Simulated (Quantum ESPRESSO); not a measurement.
# Angle-resolved view of monolayer HfNCl, strain -1 %, part 2 of 3

Aim: the bands that angle-resolved photoemission would see on monolayer HfNCl, strain -1 %, and the vacuum level. Spin–orbit coupling is left out of the bands unless a step names it.

Quantum ESPRESSO 7.5; DFT, PBEsol, plane waves, ultrasoft GBRV pseudopotentials, scalar-relativistic.

So far, gap on the k-mesh (eV): step 2 (relaxing the atoms) 2.36.

### Step 3. Self-consistent run

The self-consistent run comes first.

scf.in

```
&control
  calculation = 'scf'
  prefix = 'pes'
  outdir = './tmp'
  pseudo_dir = './pp'
  tprnfor = .true.
/
&system
  ibrav = 0
  nat = 6
  ntyp = 3
  ecutwfc = 40.0
  ecutrho = 200.0
  occupations = 'smearing'
  nbnd = 32
  smearing = 'fd'
  degauss = 0.00147
/
&electrons
  conv_thr = 3.6e-08
  mixing_beta = 0.3
  electron_maxstep = 120
  mixing_mode = 'local-TF'
/
ATOMIC_SPECIES
Cl 35.4500 cl_pbesol_v1.4.uspp.F.UPF
Hf 178.4900 hf_pbesol_v1.uspp.F.UPF
N 14.0070 n_pbesol_v1.2.uspp.F.UPF
CELL_PARAMETERS angstrom
 3.528940980 0.000000000 0.000000000
 -1.764470490 3.056151110 0.000000000
 0.000000000 0.000000000 21.205205220
ATOMIC_POSITIONS crystal
Cl 0.333333330 0.666666670 0.645799360
Hf 0.666666670 0.333333330 0.561388550
N 0.000000000 0.000000000 0.540165530
N 0.666666670 0.333333330 0.459834470
Hf 0.000000000 0.000000000 0.438611450
Cl 0.333333330 0.666666670 0.354200640
K_POINTS automatic
12 12 1 0 0 0
```

On the command line:

```
$ OMP_NUM_THREADS=1 mpirun -n 4 pw.x -nk 4 -in scf.in > scf.out
```

The program printed:

```text
[banner, memory and clock lines left out]
Program PWSCF v.7.5 starts

          URL

     Message from routine setup:
     using ibrav=0 with symmetry is DISCOURAGED, use correct ibrav instead

     G-vector sticks info

     bravais-lattice index     =            0
     lattice parameter (alat)  =       6.6687  a.u.
     unit-cell volume          =    1543.3282 (a.u.)^3
     number of atoms/cell      =            6
     number of atomic types    =            3
     number of electrons       =        48.00
     number of Kohn-Sham states=           32
     kinetic-energy cutoff     =      40.0000  Ry
     charge density cutoff     =     200.0000  Ry
     scf convergence threshold =      3.6E-08
     mixing beta               =       0.3000
     number of iterations used =            8  local-TF  mixing
     Exchange-correlation= SLA  PW   PSX  PSC
                           (   1   4  10   8   0   0   0)

     celldm(1)=   6.668732  celldm(2)=   0.000000  celldm(3)=   0.000000
     celldm(4)=   0.000000  celldm(5)=   0.000000  celldm(6)=   0.000000

     crystal axes: (cart. coord. in units of alat)
               a(1) = (   1.000000   0.000000   0.000000 )
               a(2) = (  -0.500000   0.866025   0.000000 )
               a(3) = (   0.000000   0.000000   6.008943 )

     reciprocal axes: (cart. coord. in units 2 pi/alat)
               b(1) = (  1.000000  0.577351 -0.000000 )
               b(2) = (  0.000000  1.154701  0.000000 )
               b(3) = (  0.000000 -0.000000  0.166419 )

     PseudoPot. # 1 for Cl read from file:
     ./pp/cl_pbesol_v1.4.uspp.F.UPF
     Pseudo is Ultrasoft + core correction, Zval =  7.0
     Generated by new atomic code, or converted to UPF format
     Using radial grid of  909 points,  6 beta functions with:
                l(1) =   0
                l(2) =   0
                l(3) =   1
                l(4) =   1
                l(5) =   2
                l(6) =   2
     Q(r) pseudized with  8 coefficients,  rinner =    1.300   1.300   1.300
                                                       1.300   1.300

     PseudoPot. # 2 for Hf read from file:
     ./pp/hf_pbesol_v1.uspp.F.UPF
     Pseudo is Ultrasoft + core correction, Zval = 12.0
     Generated by new atomic code, or converted to UPF format
     Using radial grid of  921 points,  8 beta functions with:
                l(1) =   0
                l(2) =   0
                l(3) =   0
                l(4) =   1
                l(5) =   1
                l(6) =   2
                l(7) =   2
                l(8) =   3
     Q(r) pseudized with  6 coefficients,  rinner =    1.200   1.200   1.200
                                                       1.200   1.200   1.200
                                                       1.200

     PseudoPot. # 3 for N  read from file:
     ./pp/n_pbesol_v1.2.uspp.F.UPF
     Pseudo is Ultrasoft + core correction, Zval =  5.0
     Generated by new atomic code, or converted to UPF format
     Using radial grid of  729 points,  4 beta functions with:
                l(1) =   0
                l(2) =   0
                l(3) =   1
                l(4) =   1
     Q(r) pseudized with  8 coefficients,  rinner =    0.900   0.900   0.900

     atomic species   valence    mass     pseudopotential
     Cl                7.00    35.45000     Cl( 1.00)
     Hf               12.00   178.49000     Hf( 1.00)
     N                 5.00    14.00700     N ( 1.00)

     12 Sym. Ops., with inversion, found ( 6 have fractional translation)

   Cartesian axes

     site n.     atom                  positions (alat units)
         1        Cl     tau(   1) = (  -0.0000000   0.5773500   3.8805715  )
         2        Hf     tau(   2) = (   0.5000000   0.2886750   3.3733518  )
         3        N      tau(   3) = (   0.0000000   0.0000000   3.2458239  )
         4        N      tau(   4) = (   0.5000000   0.2886750   2.7631191  )
         5        Hf     tau(   5) = (   0.0000000   0.0000000   2.6355912  )
         6        Cl     tau(   6) = (  -0.0000000   0.5773500   2.1283715  )

     number of k points=    19  Fermi-Dirac smearing, width (Ry)=  0.0015
                       cart. coord. in units 2pi/alat
        k(    1) = (   0.0000000   0.0000000   0.0000000), wk =   0.0138889
        k(    2) = (   0.0000000   0.0962251   0.0000000), wk =   0.0833333
        k(    3) = (   0.0000000   0.1924502   0.0000000), wk =   0.0833333
        k(    4) = (   0.0000000   0.2886753   0.0000000), wk =   0.0833333
        k(    5) = (   0.0000000   0.3849004   0.0000000), wk =   0.0833333
        k(    6) = (   0.0000000   0.4811254   0.0000000), wk =   0.0833333
        k(    7) = (   0.0000000  -0.5773505   0.0000000), wk =   0.0416667
        k(    8) = (   0.0833333   0.1443376   0.0000000), wk =   0.0833333
        k(    9) = (   0.0833333   0.2405627   0.0000000), wk =   0.1666667
        k(   10) = (   0.0833333   0.3367878   0.0000000), wk =   0.1666667
        k(   11) = (   0.0833333   0.4330129   0.0000000), wk =   0.1666667
        k(   12) = (   0.0833333   0.5292380   0.0000000), wk =   0.1666667
        k(   13) = (   0.1666667   0.2886753   0.0000000), wk =   0.0833333
        k(   14) = (   0.1666667   0.3849004   0.0000000), wk =   0.1666667
        k(   15) = (   0.1666667   0.4811254   0.0000000), wk =   0.1666667
        k(   16) = (   0.1666667   0.5773505   0.0000000), wk =   0.0833333
        k(   17) = (   0.2500000   0.4330129   0.0000000), wk =   0.0833333
        k(   18) = (   0.2500000   0.5292380   0.0000000), wk =   0.1666667
        k(   19) = (   0.3333333   0.5773505   0.0000000), wk =   0.0277778

     Dense  grid:    73315 G-vectors     FFT dimensions: (  30,  30, 192)

     Smooth grid:    52967 G-vectors     FFT dimensions: (  27,  27, 162)

     Check: negative core charge=   -0.000016

     Initial potential from superposition of free atoms

     starting charge      44.0000, renormalised to      48.0000

     negative rho (up, down):  2.616E-01 0.000E+00
     Starting wfcs are   42 randomized atomic wfcs

     per-process dynamical memory:    83.9 Mb

     Self-consistent Calculation

     iteration #  1     ecut=    40.00 Ry     beta= 0.30
     Davidson diagonalization with overlap
     ethr =  1.00E-02,  avg # of iterations =  2.3

     negative rho (up, down):  2.428E-01 0.000E+00

     total energy              =    -425.49857254 Ry
     estimated scf accuracy    <      12.73022596 Ry

     iteration #  2     ecut=    40.00 Ry     beta= 0.30
     Davidson diagonalization with overlap
     ethr =  1.00E-02,  avg # of iterations =  1.0

[...]
iteration # 13     ecut=    40.00 Ry     beta= 0.30
     Davidson diagonalization with overlap
     ethr =  2.19E-05,  avg # of iterations =  4.2

     negative rho (up, down):  2.608E-01 0.000E+00

     total energy              =    -424.51200185 Ry
     estimated scf accuracy    <       0.02449156 Ry

     iteration # 14     ecut=    40.00 Ry     beta= 0.30
     Davidson diagonalization with overlap
     ethr =  2.19E-05,  avg # of iterations =  4.0

     negative rho (up, down):  2.536E-01 0.000E+00

     total energy              =    -424.52068621 Ry
     estimated scf accuracy    <       0.00476664 Ry

     iteration # 15     ecut=    40.00 Ry     beta= 0.30
     Davidson diagonalization with overlap
     ethr =  9.93E-06,  avg # of iterations =  3.4

     negative rho (up, down):  2.505E-01 0.000E+00

     total energy              =    -424.51816362 Ry
     estimated scf accuracy    <       0.00620272 Ry

     iteration # 16     ecut=    40.00 Ry     beta= 0.30
     Davidson diagonalization with overlap
     ethr =  9.93E-06,  avg # of iterations =  2.6

     negative rho (up, down):  2.502E-01 0.000E+00

     total energy              =    -424.51918970 Ry
     estimated scf accuracy    <       0.00002985 Ry

     iteration # 17     ecut=    40.00 Ry     beta= 0.30
     Davidson diagonalization with overlap
     ethr =  6.22E-08,  avg # of iterations =  6.9

     negative rho (up, down):  2.499E-01 0.000E+00

     total energy              =    -424.51921935 Ry
     estimated scf accuracy    <       0.00007273 Ry

     iteration # 18     ecut=    40.00 Ry     beta= 0.30
     Davidson diagonalization with overlap
     ethr =  6.22E-08,  avg # of iterations =  4.3

     negative rho (up, down):  2.499E-01 0.000E+00

     total energy              =    -424.51923915 Ry
     estimated scf accuracy    <       0.00002011 Ry

     iteration # 19     ecut=    40.00 Ry     beta= 0.30
     Davidson diagonalization with overlap
     ethr =  4.19E-08,  avg # of iterations =  2.6

     negative rho (up, down):  2.498E-01 0.000E+00

     total energy              =    -424.51924362 Ry
     estimated scf accuracy    <       0.00000036 Ry

     iteration # 20     ecut=    40.00 Ry     beta= 0.30
     Davidson diagonalization with overlap
     ethr =  7.53E-10,  avg # of iterations =  4.5

     negative rho (up, down):  2.497E-01 0.000E+00

     total energy              =    -424.51924235 Ry
     estimated scf accuracy    <       0.00000326 Ry

     iteration # 21     ecut=    40.00 Ry     beta= 0.30
     Davidson diagonalization with overlap
     ethr =  7.53E-10,  avg # of iterations =  5.0

     negative rho (up, down):  2.497E-01 0.000E+00

     total energy              =    -424.51924331 Ry
     estimated scf accuracy    <       0.00000081 Ry

     iteration # 22     ecut=    40.00 Ry     beta= 0.30
     Davidson diagonalization with overlap
     ethr =  7.53E-10,  avg # of iterations =  2.2

     negative rho (up, down):  2.497E-01 0.000E+00

     total energy              =    -424.51924336 Ry
     estimated scf accuracy    <       0.00000009 Ry

     iteration # 23     ecut=    40.00 Ry     beta= 0.30
     Davidson diagonalization with overlap
     ethr =  1.91E-10,  avg # of iterations =  3.5

     negative rho (up, down):  2.497E-01 0.000E+00

     End of self-consistent calculation

          k = 0.0000 0.0000 0.0000 (  6597 PWs)   bands (ev):

   -60.7375 -60.7162 -29.7380 -29.3937 -29.3937 -29.3666 -29.3267 -29.3267
   -15.1921 -14.9203 -13.3541 -12.5989  -4.1573  -3.9973  -3.9973  -3.5863
    -3.4025  -3.4025  -2.3550  -1.3032  -1.3032  -1.2500  -1.2500   0.0356
     3.5257   3.5257   3.9607   4.6856   4.6856   4.8843   5.1927   5.6563

          k = 0.0000 0.0962 0.0000 (  6629 PWs)   bands (ev):

   -60.7364 -60.7157 -29.7334 -29.4319 -29.4002 -29.3551 -29.3473 -29.3307
   -15.1243 -14.8769 -13.3270 -12.5671  -4.2856  -4.1578  -3.9345  -3.5623
    -3.2933  -3.2576  -2.2046  -1.6376  -1.4440  -1.4305  -1.2442   0.0236
     3.5860   3.5926   3.9959   4.7529   4.9471   5.0976   5.3941   5.7737

          k = 0.0000 0.1925 0.0000 (  6603 PWs)   bands (ev):

   -60.7333 -60.7145 -29.7230 -29.5072 -29.4175 -29.4015 -29.3498 -29.3416
   -14.9440 -14.7615 -13.2443 -12.4812  -4.5874  -4.1857  -3.7718  -3.7577
    -3.0171  -2.9963  -2.3156  -2.0157  -1.7219  -1.6659  -1.3004  -0.1218
     3.7054   3.7351   4.2481   4.9250   5.4600   5.6663   5.8043   6.1507

          k = 0.0000 0.2887 0.0000 (  6582 PWs)   bands (ev):

   -60.7290 -60.7131 -29.7191 -29.5994 -29.4591 -29.4407 -29.3569 -29.3560
   -14.7140 -14.6109 -13.1031 -12.3680  -4.8040  -4.2106  -3.8728  -3.5088
    -3.3618  -2.8489  -2.6200  -1.9579  -1.9183  -1.6462  -1.3207  -0.3610
     3.9021   3.9265   4.5584   5.1347   5.8032   6.1903   6.3152   6.7145

          k = 0.0000 0.3849 0.0000 (  6586 PWs)   bands (ev):

[...]
k = 0.0000 0.4811 0.0000 (  6598 PWs)   bands (ev):

[...]
k = 0.0000-0.5774 0.0000 (  6634 PWs)   bands (ev):

[...]
k = 0.0833 0.1443 0.0000 (  6625 PWs)   bands (ev):

[...]
k = 0.0833 0.2406 0.0000 (  6592 PWs)   bands (ev):

[...]
k = 0.0833 0.3368 0.0000 (  6581 PWs)   bands (ev):

[...]
k = 0.0833 0.4330 0.0000 (  6579 PWs)   bands (ev):

[...]
k = 0.0833 0.5292 0.0000 (  6587 PWs)   bands (ev):

[...]
k = 0.1667 0.2887 0.0000 (  6593 PWs)   bands (ev):

[...]
k = 0.1667 0.3849 0.0000 (  6585 PWs)   bands (ev):

[...]
k = 0.1667 0.4811 0.0000 (  6581 PWs)   bands (ev):

[...]
k = 0.1667 0.5774 0.0000 (  6606 PWs)   bands (ev):

[...]
k = 0.2500 0.4330 0.0000 (  6593 PWs)   bands (ev):

[...]
k = 0.2500 0.5292 0.0000 (  6604 PWs)   bands (ev):

   -60.7160 -60.7124 -29.7408 -29.7296 -29.5919 -29.4851 -29.4307 -29.3979
   -14.2798 -14.2780 -12.4404 -12.2131  -4.8969  -4.2872  -3.9602  -3.7015
    -3.3272  -3.2477  -3.2012  -2.3509  -1.9249  -1.6470  -1.0359  -0.2111
     2.5737   3.7642   5.3884   5.4324   5.8892   6.2243   6.8354   7.2963

          k = 0.3333 0.5774 0.0000 (  6585 PWs)   bands (ev):

   -60.7138 -60.7138 -29.7265 -29.7265 -29.6182 -29.5010 -29.4147 -29.4147
   -14.2609 -14.2580 -12.2963 -12.2963  -4.5809  -4.5809  -3.7917  -3.7010
    -3.7010  -3.1317  -3.1108  -2.2664  -2.2664  -1.3362  -1.3362  -0.1338
     2.3999   3.5877   5.4447   5.4447   6.0629   6.3633   7.1221   7.1221

     the Fermi energy is     1.1171 ev

!    total energy              =    -424.51924337 Ry
     estimated scf accuracy    <          2.1E-09 Ry
     smearing contrib. (-TS)   =       0.00000000 Ry
     internal energy E=F+TS    =    -424.51924337 Ry

     The total energy is F=E-TS. E is the sum of the following terms:
     one-electron contribution =   -2324.31898733 Ry
     hartree contribution      =    1167.43101956 Ry
     xc contribution           =    -180.31294032 Ry
     ewald contribution        =     912.68166472 Ry

     convergence has been achieved in  23 iterations

     negative rho (up, down):  2.497E-01 0.000E+00

     Forces acting on atoms (cartesian axes, Ry/au):

     atom    1 type  1   force =     0.00000000    0.00000000    0.00222271
     atom    2 type  2   force =     0.00000000    0.00000000    0.00096777
     atom    3 type  3   force =     0.00000000   -0.00000000    0.00028400
     atom    4 type  3   force =     0.00000000    0.00000000   -0.00028400
     atom    5 type  2   force =     0.00000000   -0.00000000   -0.00096777
     atom    6 type  1   force =     0.00000000    0.00000000   -0.00222271

     Total force =     0.003452     Total SCF correction =     0.000142

     XML data file, charge density, pseudopotentials, collected wavefunctions

                                        0.00s GPU  (     564 calls)
```

It took 1.8 min on 4 MPI ranks of Intel Xeon at 2.70GHz, shared host; 7 min of CPU time.

Numbers from this step:

```yaml
free_energy: -5775.8786 eV
fermi_energy: 1.117 eV
```

### Step 4. Planar potential and vacuum level

pp.x writes the bare plus Hartree potential and average.x takes its planar mean, whose flat part in the vacuum is the vacuum level.

pp.in

```
&inputpp
  prefix = 'pes'
  outdir = './tmp'
  filplot = 'v.dat'
  plot_num = 11
/
```

average.in

```
1
v.dat
1.0
400
3
3.779
```

On the command line:

```
$ OMP_NUM_THREADS=1 pp.x -in pp.in > pp.out
$ OMP_NUM_THREADS=1 average.x < average.in > average.out
```

The program printed:

```text
[banner, memory and clock lines left out]
Program POST-PROC v.7.5 starts

          URL

     ./tmp/pes.save/

     IMPORTANT: XC functional enforced from input :
     Exchange-correlation= PBESOL
                           (   1   4  10   8   0   0   0)
     Any further DFT definition will be discarded
     Please, verify this is what you really want

     G-vector sticks info

     Check: negative core charge=   -0.000016

     negative rho (up, down):  2.497E-01 0.000E+00

     Calling punch_plot, plot_num =  11
     Writing data to file  v.dat
     Message from routine chdens:
     namelist plot not found or invalid, exiting
```

It took 5.1 s on 1 MPI rank.

This step gave:

| Quantity | Value |
| --- | --- |
| ionisation potential, upper face | 6.609 eV |
| upper vacuum level less the lowest empty level (Kohn–Sham affinity) | 4.245 eV |
| ionisation potential, lower face | 6.609 eV |

From the valence-band maximum. The planar mean, electrostatic potential by z:

z (Å), planar mean, electrostatic potential (eV) and a bar from the least value:
```
      0.0        6.6 ##############################
      0.5        6.6 ##############################
      1.0        6.6 ##############################
      1.5        6.6 ##############################
      2.0        6.6 ##############################
      2.5        6.6 ##############################
      3.0        6.6 ##############################
      3.5        6.6 ##############################
      4.0        6.6 ##############################
      4.5        6.6 ##############################
      5.0        6.6 ##############################
      5.5        6.6 ##############################
      6.0        6.4 ##############################
      6.5        5.3 ############################
      7.0       -0.7 ##################
      7.5      -10.9 ##
      8.0       -3.7 #############
      8.5       -2.4 ################
      9.0       -4.9 ###########
      9.5       -9.7 ####
     10.0       -8.0 ######
     10.5        1.0 #####################
     11.0       -3.0 ###############
     11.5      -12.0 
     12.0       -5.7 ##########
     12.5       -3.7 #############
     13.0       -1.5 #################
     13.5       -9.5 ####
     14.0       -6.0 ##########
     14.5        3.9 ##########################
     15.0        6.1 #############################
     15.5        6.5 ##############################
     16.0        6.6 ##############################
     16.5        6.6 ##############################
     17.0        6.6 ##############################
     17.5        6.6 ##############################
     18.0        6.6 ##############################
     18.5        6.6 ##############################
     19.0        6.6 ##############################
     19.5        6.6 ##############################
     20.0        6.6 ##############################
     20.5        6.6 ##############################
     21.0        6.6 ##############################
```

(Continued in part 3 of 3.)

[Logs are printed without paths, hosts, clocks, repeated set-up lines and the standing remarks that a program may print on its own settings, such as how far it seeks lower states.]

[Hosts, paths, dates, database ids (printed as entryN), source tags and the programs' standing remarks are cut or masked in the printed files.]

[Maps of the electrostatic potential energy from the unnamed code leave out the sawtooth potential of an applied field or a dipole correction, so their vacuum need not be flat; work functions include it.]
